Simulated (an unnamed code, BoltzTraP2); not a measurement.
**Strain and the band edges of SnSe**

Wanted: volume and shear deformation potentials of SnSe, with elastic constants from the same runs.

Program: the unnamed code. Level of theory: DFT PBEsol, scalar-relativistic, plane waves, PAW. Results are calculated unless marked as measured.

Experimental background.

For SnSe, orthorhombic Pnma (mechanically alloyed and spark plasma sintered polycrystal), “Electrical Transport and Thermoelectric Properties of SnSe–SnTe Solid Solution” (2019, pmc:6926679) gives, by UV-Vis-NIR reflectance spectroscopy: band gap (indirect optical gap from Tauc extrapolation) 0.88 eV [Tauc extrapolation on polycrystalline sample; text gives the indirect relation (exponent …].

Report form: the programs' logs are mostly left out.

The database entry behind the starting cell differs from later determinations by our own check (an axis about 0.9 % long against later determinations), so it need not match the best structure at ambient conditions.

### 1. Starting point

The structure is orthorhombic, space group Pnma (No. 62). Conventional cell: a = 11.420 Å, b = 4.190 Å, c = 4.460 Å, α = 90.00°, β = 90.00°, γ = 90.00°. Sn has 5 Se at 2.69 to 3.32 Å nearest. Nearest to Se lie 5 Sn at 2.69 to 3.32 Å. Farther neighbours and most contacts between anions are not listed.

### 2. Run at the given cell

The cell keeps its given size, so that the results do not carry the functional's error in volume. The ions relax in it.

File input.yaml:

```yaml
crystal:
  lattice:
    - [11.42, 0.0, 0.0]
    - [0.0, 4.19, 0.0]
    - [0.0, 0.0, 4.46]
  atoms:
    - { symbol: Sn, position: [0.123, 0.25, 0.091] }
    - { symbol: Sn, position: [0.377, 0.75, 0.591] }
    - { symbol: Sn, position: [0.623, 0.25, 0.409] }
    - { symbol: Sn, position: [0.877, 0.75, 0.909] }
    - { symbol: Se, position: [0.357, 0.25, 0.016] }
    - { symbol: Se, position: [0.143, 0.75, 0.516] }
    - { symbol: Se, position: [0.857, 0.25, 0.484] }
    - { symbol: Se, position: [0.643, 0.75, 0.984] }
kpoints:
  mp_grid: { grid: [4, 6, 6] }
hamiltonian:
  xc: pbesol
scf:
  occupations: { method: gaussian, width: 0.02 }
output:
  forces: true
  stress: true
  eigenvalues: true
  populations: true
  write_density: true
  write_potential: true
  elf: true
  volumetric_format: npy
relax:
  adjacent_minimum: "off"
  f_tol: 0.001
  max_steps: 60
```

On the command line:

```sh
$ dft run input.yaml --threads 4 --pin off --max-ram 16384MiB --backend cpu --events-out ev --progress --plain --runs-dir out
```

Run time: 64 s. Hardware: 4 threads of Arm Neoverse V2, shared host; peak memory 1 GiB; 4.2 min of CPU time.

The steps of the relaxation:

| step | energy less that of the first step (eV) | largest force component (eV/Å) |
| --- | --- | --- |
| 1 | 0.0000 | 0.2293 |
| 2 | -0.0237 | 0.0799 |
| 3 | -0.0313 | 0.0500 |
| 4 | -0.0328 | 0.0146 |
| 5 | -0.0330 | 0.0033 |
| 6 | -0.0330 | 0.0003 |

Forces are held to the 8 operations that the run works with; a distortion that breaks them can't arise in this run.

The atoms that moved most (Å):

| atom | dx | dy | dz | length |
| --- | --- | --- | --- | --- |
| Sn3 | -0.060 | 0.000 | -0.076 | 0.097 |
| Sn1 | -0.060 | 0.000 | 0.076 | 0.097 |
| Sn4 | 0.060 | 0.000 | -0.076 | 0.097 |
| Sn2 | 0.060 | 0.000 | 0.076 | 0.097 |
| Se8 | -0.002 | 0.000 | -0.022 | 0.022 |
| Se6 | -0.002 | 0.000 | 0.022 | 0.022 |
| Se5 | 0.002 | 0.000 | 0.022 | 0.022 |
| Se7 | 0.002 | 0.000 | -0.022 | 0.022 |

Numbers from this step:

```yaml
free_energy: -45499.4324 eV
pressure: -0.9718 GPa
energy_per_atom: -5687.4291 eV
volume_per_atom: 26.68 Å³/atom
vbm_k: 0, 0, 0.3333
cbm_k: 0, 0.3333, 0
gap_on_the_ground_state_mesh: 0.4776 eV
direct_gap_on_the_ground_state_mesh: 0.6925 eV
```

The relaxation ends 4.1 meV an atom lower, with a largest force component of 3.4e-4 eV/Å.

### 3. Curvature at the band edges

The curvature is taken from levels at small steps around each extremum, in 13 directions and at two step lengths.

File input.yaml:

```yaml
crystal:
  lattice:
    - [11.42, 0.0, 0.0]
    - [0.0, 4.19, 0.0]
    - [0.0, 0.0, 4.46]
  atoms:
    - { symbol: Sn, position: [0.1177873131, 0.25, 0.1081147468] }
    - { symbol: Sn, position: [0.3822126869, 0.75, 0.6081147468] }
    - { symbol: Sn, position: [0.6177873131, 0.25, 0.3918852532] }
    - { symbol: Sn, position: [0.8822126869, 0.75, 0.8918852532] }
    - { symbol: Se, position: [0.3571540026, 0.25, 0.0209364519] }
    - { symbol: Se, position: [0.1428459974, 0.75, 0.5209364519] }
    - { symbol: Se, position: [0.8571540026, 0.25, 0.4790635481] }
    - { symbol: Se, position: [0.6428459974, 0.75, 0.9790635481] }
kpoints:
  mp_grid: { grid: [4, 6, 6] }
hamiltonian:
  xc: pbesol
scf:
  occupations: { method: gaussian, width: 0.01 }
  n_extra_bands: 14
output:
  eigenvalues: true
  eigenstates:
    kpoints:
      - [0.0, 0.323941861, 0.0]
      - [0.014540396, 0.323941861, 0.0]
      - [0.0, 0.329276735, 0.0]
      - [0.0, 0.323941861, 0.005678648]
      - [0.010281612, 0.327714186, 0.0]
      - [0.010281612, 0.320169536, 0.0]
      - [0.010281612, 0.323941861, 0.004015411]
      - [0.010281612, 0.323941861, -0.004015411]
      [... 257 more points cut here ...]
checkpoint:
  read: start.run
  write: ck
  compress: false
  write_wavefunctions: false
  write_every: 100000
```

The job ended after 50 s (4 threads; peak memory 2 GiB; 3.3 min of CPU time).

This step gave:

```yaml
gap: 0.4677 eV
least_direct_gap_at_the_extrema: 0.6422 eV
```

Principal masses from central differences at 0.008 and 0.03 1/Å; none where several bands meet, where no mass tensor could be fitted or where the gap at the point is too small for a parabola. Band extrema:

| band | point | k1 | k2 | k3 | valleys in the zone | degeneracy | E - E_VBM (eV) | direct gap there (eV) | m1 (m_e) | m2 (m_e) | m3 (m_e) | DOS mass of one valley (m_e) | conductivity mass (m_e) | non-parabolicity (1/eV) |
| --- | --- | --- | --- | --- | --- | --- | --- | --- | --- | --- | --- | --- | --- | --- |
| conduction | Γ-Y 0.65 | 0 | 0.3239 | 0 | 2 | 1 | 0.4677 | 0.6422 | 0.0888 | 0.148 | 5.09 | 0.406 | 0.165 | 0.22 |
| conduction | (0,0.35,0.24) | 0 | 0.3488 | 0.2391 | 4 | 1 | 0.654 | 1.286 | 0.0914 | 0.112 | 3.18 | 0.319 | 0.148 | 0.7 |
| conduction | Γ-Z 0.14 | 0 | 0 | 0.0687 | 2 | 1 | 0.7088 | 1.293 | 0.0653 | 0.967 | 2.67 | 0.552 | 0.179 | 0.44 |
| valence | Γ-Z 0.68 | 0 | 0 | 0.3385 | 2 | 1 | 0 | 0.7826 | 0.146 | 0.332 | 0.449 | 0.279 | 0.248 | - |
| valence | Γ-Y 0.61 | 0 | 0.3048 | 0 | 2 | 1 | -0.1383 | 0.6435 | 0.0942 | 0.194 | 0.197 | 0.153 | 0.144 | 1.4 |

The refined gap is 0.468 eV, 10 meV under the value on the ground-state mesh, which misses an extremum.

### 4. Strained cell: uniform, +0.5 %

Uniform scaling of the cell gives the volume potentials and the stiffness against it.

The cell differs from the one that the last finished run ended in (a 11.420 → 11.477 Å, b 4.190 → 4.211 Å, c 4.460 → 4.482 Å).

File input.yaml:

```yaml
crystal:
  lattice:
    - [11.4771, 0.0, 0.0]
    - [0.0, 4.21095, 0.0]
    - [0.0, 0.0, 4.4823]
  atoms:
    - { symbol: Sn, position: [0.1177873131, 0.25, 0.1081147468] }
    - { symbol: Sn, position: [0.3822126869, 0.75, 0.6081147468] }
    - { symbol: Sn, position: [0.6177873131, 0.25, 0.3918852532] }
    - { symbol: Sn, position: [0.8822126869, 0.75, 0.8918852532] }
    - { symbol: Se, position: [0.3571540026, 0.25, 0.0209364519] }
    - { symbol: Se, position: [0.1428459974, 0.75, 0.5209364519] }
    - { symbol: Se, position: [0.8571540026, 0.25, 0.4790635481] }
    - { symbol: Se, position: [0.6428459974, 0.75, 0.9790635481] }
kpoints:
  mp_grid: { grid: [4, 8, 6] }
hamiltonian:
  xc: pbesol
scf:
  occupations: { method: gaussian, width: 0.01 }
  n_extra_bands: 9
output:
  forces: true
  stress: true
  eigenvalues: true
  eigenstates:
    kpoints:
      - [0.0, -0.323941861, 0.0]
      - [0.0, -0.348805279, -0.239132681]
      - [0.0, -0.348805279, 0.239132681]
      - [0.0, 0.0, -0.068685741]
      - [0.0, 0.0, -0.338512646]
  write_potential: true
  volumetric_format: npy
relax:
  adjacent_minimum: "off"
  f_tol: 0.002
  max_steps: 30
```

Run time: 56 s. Hardware: 4 threads; peak memory 1.1 GiB.

Step by step:

| step | energy less that of the first step (eV) | largest force component (eV/Å) |
| --- | --- | --- |
| 1 | 0.0000 | 0.0637 |
| 2 | -0.0007 | 0.0489 |
| 3 | -0.0024 | 0.0025 |
| 4 | -0.0024 | 0.0006 |

The run keeps the 8 symmetry operations that it works with, so distortions that break them were not tested.

The atoms that moved most (Å):

| atom | dx | dy | dz | length |
| --- | --- | --- | --- | --- |
| Sn2 | -0.010 | 0.000 | 0.009 | 0.014 |
| Sn4 | -0.010 | 0.000 | -0.009 | 0.014 |
| Sn3 | 0.010 | 0.000 | -0.009 | 0.014 |
| Sn1 | 0.010 | 0.000 | 0.009 | 0.014 |

The relaxed structure:

```xyz
8
Lattice="11.4771 0.0000 0.0000 0.0000 4.2110 0.0000 0.0000 0.0000 4.4823" Properties=species:S:1:pos:R:3 pbc="T T T"
Sn    1.3619    1.0527    0.4940
Sn    4.3767    3.1582    2.7352
Sn    7.1004    1.0527    1.7471
Sn   10.1152    3.1582    3.9883
Se    4.0952    1.0527    0.0933
Se    1.6434    3.1582    2.3344
Se    9.8337    1.0527    2.1479
Se    7.3819    3.1582    4.3890
```

From the run's Fermi level; bands 1 to 60 are filled. Levels at the listed points:

| k1 | k2 | k3 | band 58 (eV) | band 59 (eV) | band 60 (eV) | band 61 (eV) | band 62 (eV) | band 63 (eV) |
| --- | --- | --- | --- | --- | --- | --- | --- | --- |
| 0 | -0.3239 | 0 | -1.236 | -1.07 | -0.4967 | 0.1904 | 0.9943 | 1.454 |
| 0 | -0.3488 | -0.2391 | -1.723 | -1.314 | -0.9296 | 0.374 | 1.611 | 1.791 |
| 0 | -0.3488 | 0.2391 | -1.723 | -1.314 | -0.9296 | 0.374 | 1.611 | 1.791 |
| 0 | 0 | -0.0687 | -1.302 | -1.115 | -0.8815 | 0.442 | 2.168 | 2.536 |
| 0 | 0 | -0.3385 | -1.03 | -0.8891 | -0.3209 | 0.4773 | 1.058 | 1.072 |

The pressure is -1.46 GPa.

From the first step to the last the energy fell by 0.002 eV, and the largest move was 0.014 Å (Sn2 and 3 other atoms alike).

### 5. Strained cell: uniform, -0.5 %

The opposite sign, so that central differences cancel the even orders.

The cell differs from the one that the last finished run ended in (a 11.477 → 11.363 Å, b 4.211 → 4.169 Å, c 4.482 → 4.438 Å).

input.yaml: that of step 4 with these lines changed.

```diff
@@ -2,5 +2,5 @@
   lattice:
-    - [11.4771, 0.0, 0.0]
-    - [0.0, 4.21095, 0.0]
-    - [0.0, 0.0, 4.4823]
+    - [11.3629, 0.0, 0.0]
+    - [0.0, 4.16905, 0.0]
+    - [0.0, 0.0, 4.4377]
   atoms:
```

The job ended after 69 s (4 threads; peak memory 1.1 GiB; 4.5 min of CPU time).

Relaxation path:

| step | energy less that of the first step (eV) | largest force component (eV/Å) |
| --- | --- | --- |
| 1 | 0.0000 | 0.0707 |
| 2 | -0.0009 | 0.0717 |
| 3 | -0.0035 | 0.0072 |
| 4 | -0.0036 | 0.0036 |
| 5 | -0.0036 | 0.0011 |

The run keeps the 8 symmetry operations that it works with, so distortions that break them were not tested.

The atoms that moved most (Å):

| atom | dx | dy | dz | length |
| --- | --- | --- | --- | --- |
| Sn1 | -0.007 | 0.000 | -0.017 | 0.018 |
| Sn2 | 0.007 | 0.000 | -0.017 | 0.018 |
| Sn4 | 0.007 | 0.000 | 0.017 | 0.018 |
| Sn3 | -0.007 | 0.000 | 0.017 | 0.018 |
| Se5 | 0.005 | 0.000 | 0.002 | 0.006 |
| Se6 | -0.005 | 0.000 | 0.002 | 0.006 |
| Se7 | 0.005 | 0.000 | -0.002 | 0.006 |
| Se8 | -0.005 | 0.000 | -0.002 | 0.006 |

The relaxed structure:

```xyz
8
Lattice="11.3629 0.0000 0.0000 0.0000 4.1691 0.0000 0.0000 0.0000 4.4377" Properties=species:S:1:pos:R:3 pbc="T T T"
Sn    1.3317    1.0423    0.4627
Sn    4.3498    3.1268    2.6816
Sn    7.0131    1.0423    1.7561
Sn   10.0312    3.1268    3.9750
Se    4.0635    1.0423    0.0947
Se    1.6179    3.1268    2.3136
Se    9.7450    1.0423    2.1241
Se    7.2994    3.1268    4.3430
```

From the run's Fermi level; bands 1 to 60 are filled. Levels at the listed points:

| k1 | k2 | k3 | band 58 (eV) | band 59 (eV) | band 60 (eV) | band 61 (eV) | band 62 (eV) | band 63 (eV) |
| --- | --- | --- | --- | --- | --- | --- | --- | --- |
| 0 | -0.3239 | 0 | -1.251 | -1.116 | -0.4827 | 0.1093 | 0.9487 | 1.386 |
| 0 | -0.3488 | -0.2391 | -1.83 | -1.366 | -0.9636 | 0.2998 | 1.581 | 1.77 |
| 0 | -0.3488 | 0.2391 | -1.83 | -1.366 | -0.9636 | 0.2998 | 1.581 | 1.77 |
| 0 | 0 | -0.0687 | -1.353 | -1.184 | -0.9198 | 0.3389 | 2.219 | 2.611 |
| 0 | 0 | -0.3385 | -1.052 | -0.8615 | -0.306 | 0.4596 | 1.008 | 1.056 |

The pressure is -0.51 GPa.

From the first step to the last the energy fell by 0.004 eV, and the largest move was 0.018 Å (Sn1 and 3 other atoms alike).

### 6. Strained cell: along x, +0.5 %

A stretch along x gives the potentials and stresses for that axis.

The cell differs from the one that the last finished run ended in (a 11.363 → 11.477 Å, b 4.169 → 4.190 Å, c 4.438 → 4.460 Å).

input.yaml: that of step 5 with these lines changed.

```diff
@@ -2,5 +2,5 @@
   lattice:
-    - [11.3629, 0.0, 0.0]
-    - [0.0, 4.16905, 0.0]
-    - [0.0, 0.0, 4.4377]
+    - [11.4771, 0.0, 0.0]
+    - [0.0, 4.19, 0.0]
+    - [0.0, 0.0, 4.46]
   atoms:
```

Wall time 64 s (4 threads); peak memory 1.1 GiB.

The steps of the relaxation:

| step | energy less that of the first step (eV) | largest force component (eV/Å) |
| --- | --- | --- |
| 1 | 0.0000 | 0.0409 |
| 2 | 0.0002 | 0.0356 |
| 3 | -0.0010 | 0.0077 |
| 4 | -0.0011 | 0.0020 |
| 5 | -0.0011 | 0.0008 |

Relaxation step 2 was tried and not accepted.

Forces are held to the 8 operations that the run works with; a distortion that breaks them can't arise in this run.

Final coordinates:

```xyz
8
Lattice="11.4771 0.0000 0.0000 0.0000 4.1900 0.0000 0.0000 0.0000 4.4600" Properties=species:S:1:pos:R:3 pbc="T T T"
Sn    1.3601    1.0475    0.4797
Sn    4.3785    3.1425    2.7097
Sn    7.0986    1.0475    1.7503
Sn   10.1170    3.1425    3.9803
Se    4.0952    1.0475    0.0975
Se    1.6433    3.1425    2.3275
Se    9.8338    1.0475    2.1325
Se    7.3819    3.1425    4.3625
```

From the run's Fermi level; bands 1 to 60 are filled. Levels at the listed points:

| k1 | k2 | k3 | band 58 (eV) | band 59 (eV) | band 60 (eV) | band 61 (eV) | band 62 (eV) | band 63 (eV) |
| --- | --- | --- | --- | --- | --- | --- | --- | --- |
| 0 | -0.3239 | 0 | -1.239 | -1.079 | -0.478 | 0.1615 | 0.961 | 1.45 |
| 0 | -0.3488 | -0.2391 | -1.748 | -1.352 | -0.9331 | 0.3428 | 1.608 | 1.799 |
| 0 | -0.3488 | 0.2391 | -1.748 | -1.352 | -0.9331 | 0.3428 | 1.608 | 1.799 |
| 0 | 0 | -0.0687 | -1.36 | -1.121 | -0.8771 | 0.3759 | 2.224 | 2.59 |
| 0 | 0 | -0.3385 | -1.03 | -0.8561 | -0.3083 | 0.4779 | 1.032 | 1.077 |

### 7. Strained cell: along x, -0.5 %

The same strain reversed: the difference of the two runs gives the linear term.

The cell differs from the one that the last finished run ended in (a 11.477 → 11.363 Å).

input.yaml: that of step 6 with these lines changed.

```diff
@@ -2,3 +2,3 @@
   lattice:
-    - [11.4771, 0.0, 0.0]
+    - [11.3629, 0.0, 0.0]
     - [0.0, 4.19, 0.0]
```

The job ended after 69 s (4 threads; peak memory 1.1 GiB; 4.5 min of CPU time).

Relaxation path:

| step | energy less that of the first step (eV) | largest force component (eV/Å) |
| --- | --- | --- |
| 1 | 0.0000 | 0.0440 |
| 2 | 0.0004 | 0.0370 |
| 3 | -0.0010 | 0.0034 |
| 4 | -0.0009 | 0.0076 |
| 5 | -0.0010 | 0.0010 |

Relaxation steps 2, 4 were tried and not accepted.

The run keeps the 8 symmetry operations that it works with, so distortions that break them were not tested.

Final coordinates:

```cif
data_structure
_symmetry_space_group_name_H-M 'P 1'
_symmetry_Int_Tables_number 1
_cell_length_a 11.3629
_cell_length_b 4.1900
_cell_length_c 4.4600
_cell_angle_alpha 90.000
_cell_angle_beta 90.000
_cell_angle_gamma 90.000
_cell_volume 212.34
loop_
_atom_site_label
_atom_site_type_symbol
_atom_site_fract_x
_atom_site_fract_y
_atom_site_fract_z
_atom_site_occupancy
Sn1 Sn 0.11728 0.25000 0.10717 1
Sn2 Sn 0.38272 0.75000 0.60717 1
Sn3 Sn 0.61728 0.25000 0.39283 1
Sn4 Sn 0.88272 0.75000 0.89283 1
Se5 Se 0.35758 0.25000 0.02034 1
Se6 Se 0.14242 0.75000 0.52034 1
Se7 Se 0.85758 0.25000 0.47966 1
Se8 Se 0.64242 0.75000 0.97966 1
```

From the run's Fermi level; bands 1 to 60 are filled. Levels at the listed points:

| k1 | k2 | k3 | band 58 (eV) | band 59 (eV) | band 60 (eV) | band 61 (eV) | band 62 (eV) | band 63 (eV) |
| --- | --- | --- | --- | --- | --- | --- | --- | --- |
| 0 | -0.3239 | 0 | -1.247 | -1.103 | -0.5003 | 0.1393 | 0.9853 | 1.406 |
| 0 | -0.3488 | -0.2391 | -1.803 | -1.325 | -0.9587 | 0.3338 | 1.586 | 1.762 |
| 0 | -0.3488 | 0.2391 | -1.803 | -1.325 | -0.9587 | 0.3338 | 1.586 | 1.762 |
| 0 | 0 | -0.0687 | -1.293 | -1.175 | -0.922 | 0.4088 | 2.164 | 2.559 |
| 0 | 0 | -0.3385 | -1.049 | -0.8951 | -0.3175 | 0.4615 | 1.039 | 1.051 |

First to last step the energy falls by 0.001 eV; the largest move, 0.007 Å, is that of Sn2 and 3 other atoms alike.

### 8. Strained cell: along y, +0.5 %

A stretch along y gives the potentials and stresses for that axis.

The cell differs from the one that the last finished run ended in (a 11.363 → 11.420 Å, b 4.190 → 4.211 Å).

input.yaml: that of step 7 with these lines changed.

```diff
@@ -2,4 +2,4 @@
   lattice:
-    - [11.3629, 0.0, 0.0]
-    - [0.0, 4.19, 0.0]
+    - [11.42, 0.0, 0.0]
+    - [0.0, 4.21095, 0.0]
     - [0.0, 0.0, 4.46]
```

Wall time 42 s (4 threads); peak memory 1 GiB; 2.7 min of CPU time.

From the run's Fermi level; bands 1 to 60 are filled. Levels at the listed points:

| k1 | k2 | k3 | band 58 (eV) | band 59 (eV) | band 60 (eV) | band 61 (eV) | band 62 (eV) | band 63 (eV) |
| --- | --- | --- | --- | --- | --- | --- | --- | --- |
| 0 | -0.3239 | 0 | -1.244 | -1.083 | -0.4877 | 0.1679 | 0.9875 | 1.462 |
| 0 | -0.3488 | -0.2391 | -1.763 | -1.324 | -0.9355 | 0.3534 | 1.601 | 1.786 |
| 0 | -0.3488 | 0.2391 | -1.763 | -1.324 | -0.9355 | 0.3534 | 1.601 | 1.786 |
| 0 | 0 | -0.0687 | -1.304 | -1.136 | -0.9147 | 0.4213 | 2.167 | 2.544 |
| 0 | 0 | -0.3385 | -1.052 | -0.8993 | -0.3236 | 0.4565 | 1.03 | 1.056 |

### 9. Strained cell: along y, -0.5 %

The cell differs from the one that the last finished run ended in (b 4.211 → 4.169 Å).

input.yaml: that of step 8 with these lines changed.

```diff
@@ -3,3 +3,3 @@
     - [11.42, 0.0, 0.0]
-    - [0.0, 4.21095, 0.0]
+    - [0.0, 4.16905, 0.0]
     - [0.0, 0.0, 4.46]
```

Elapsed: 57 s, on 4 threads; peak memory 1.1 GiB.

From the run's Fermi level; bands 1 to 60 are filled. Levels at the listed points:

| k1 | k2 | k3 | band 58 (eV) | band 59 (eV) | band 60 (eV) | band 61 (eV) | band 62 (eV) | band 63 (eV) |
| --- | --- | --- | --- | --- | --- | --- | --- | --- |
| 0 | -0.3239 | 0 | -1.242 | -1.097 | -0.4879 | 0.13 | 0.9569 | 1.422 |
| 0 | -0.3488 | -0.2391 | -1.789 | -1.351 | -0.9545 | 0.3216 | 1.593 | 1.774 |
| 0 | -0.3488 | 0.2391 | -1.789 | -1.351 | -0.9545 | 0.3216 | 1.593 | 1.774 |
| 0 | 0 | -0.0687 | -1.349 | -1.159 | -0.8839 | 0.3622 | 2.219 | 2.605 |
| 0 | 0 | -0.3385 | -1.025 | -0.8534 | -0.3007 | 0.4808 | 1.025 | 1.089 |

### 10. Strained cell: along z, +0.5 %

A stretch along z gives the potentials and stresses for that axis.

The cell differs from the one that the last finished run ended in (b 4.169 → 4.190 Å, c 4.460 → 4.482 Å).

input.yaml: that of step 9 with these lines changed.

```diff
@@ -3,4 +3,4 @@
     - [11.42, 0.0, 0.0]
-    - [0.0, 4.16905, 0.0]
-    - [0.0, 0.0, 4.46]
+    - [0.0, 4.19, 0.0]
+    - [0.0, 0.0, 4.4823]
   atoms:
```

Elapsed: 61 s, on 4 threads; peak memory 1.1 GiB; 4 min of CPU time.

From the run's Fermi level; bands 1 to 60 are filled. Levels at the listed points:

| k1 | k2 | k3 | band 58 (eV) | band 59 (eV) | band 60 (eV) | band 61 (eV) | band 62 (eV) | band 63 (eV) |
| --- | --- | --- | --- | --- | --- | --- | --- | --- |
| 0 | -0.3239 | 0 | -1.238 | -1.086 | -0.5066 | 0.1601 | 0.9925 | 1.438 |
| 0 | -0.3488 | -0.2391 | -1.763 | -1.312 | -0.9509 | 0.3542 | 1.598 | 1.766 |
| 0 | -0.3488 | 0.2391 | -1.763 | -1.312 | -0.9509 | 0.3542 | 1.598 | 1.766 |
| 0 | 0 | -0.0687 | -1.29 | -1.15 | -0.8855 | 0.4293 | 2.163 | 2.552 |
| 0 | 0 | -0.3385 | -1.022 | -0.8858 | -0.3143 | 0.4815 | 1.069 | 1.07 |

(Continued in part 2 of 2.)

[Launcher and loader lines and one remark on files are left out of these logs.]

[Logs are printed without paths, hosts, clocks, repeated set-up lines and the standing remarks that a program may print on its own settings, such as how far it seeks lower states.]

[Hosts, paths, dates, database ids (printed as entryN), source tags and the programs' standing remarks are cut or masked in the printed files.]
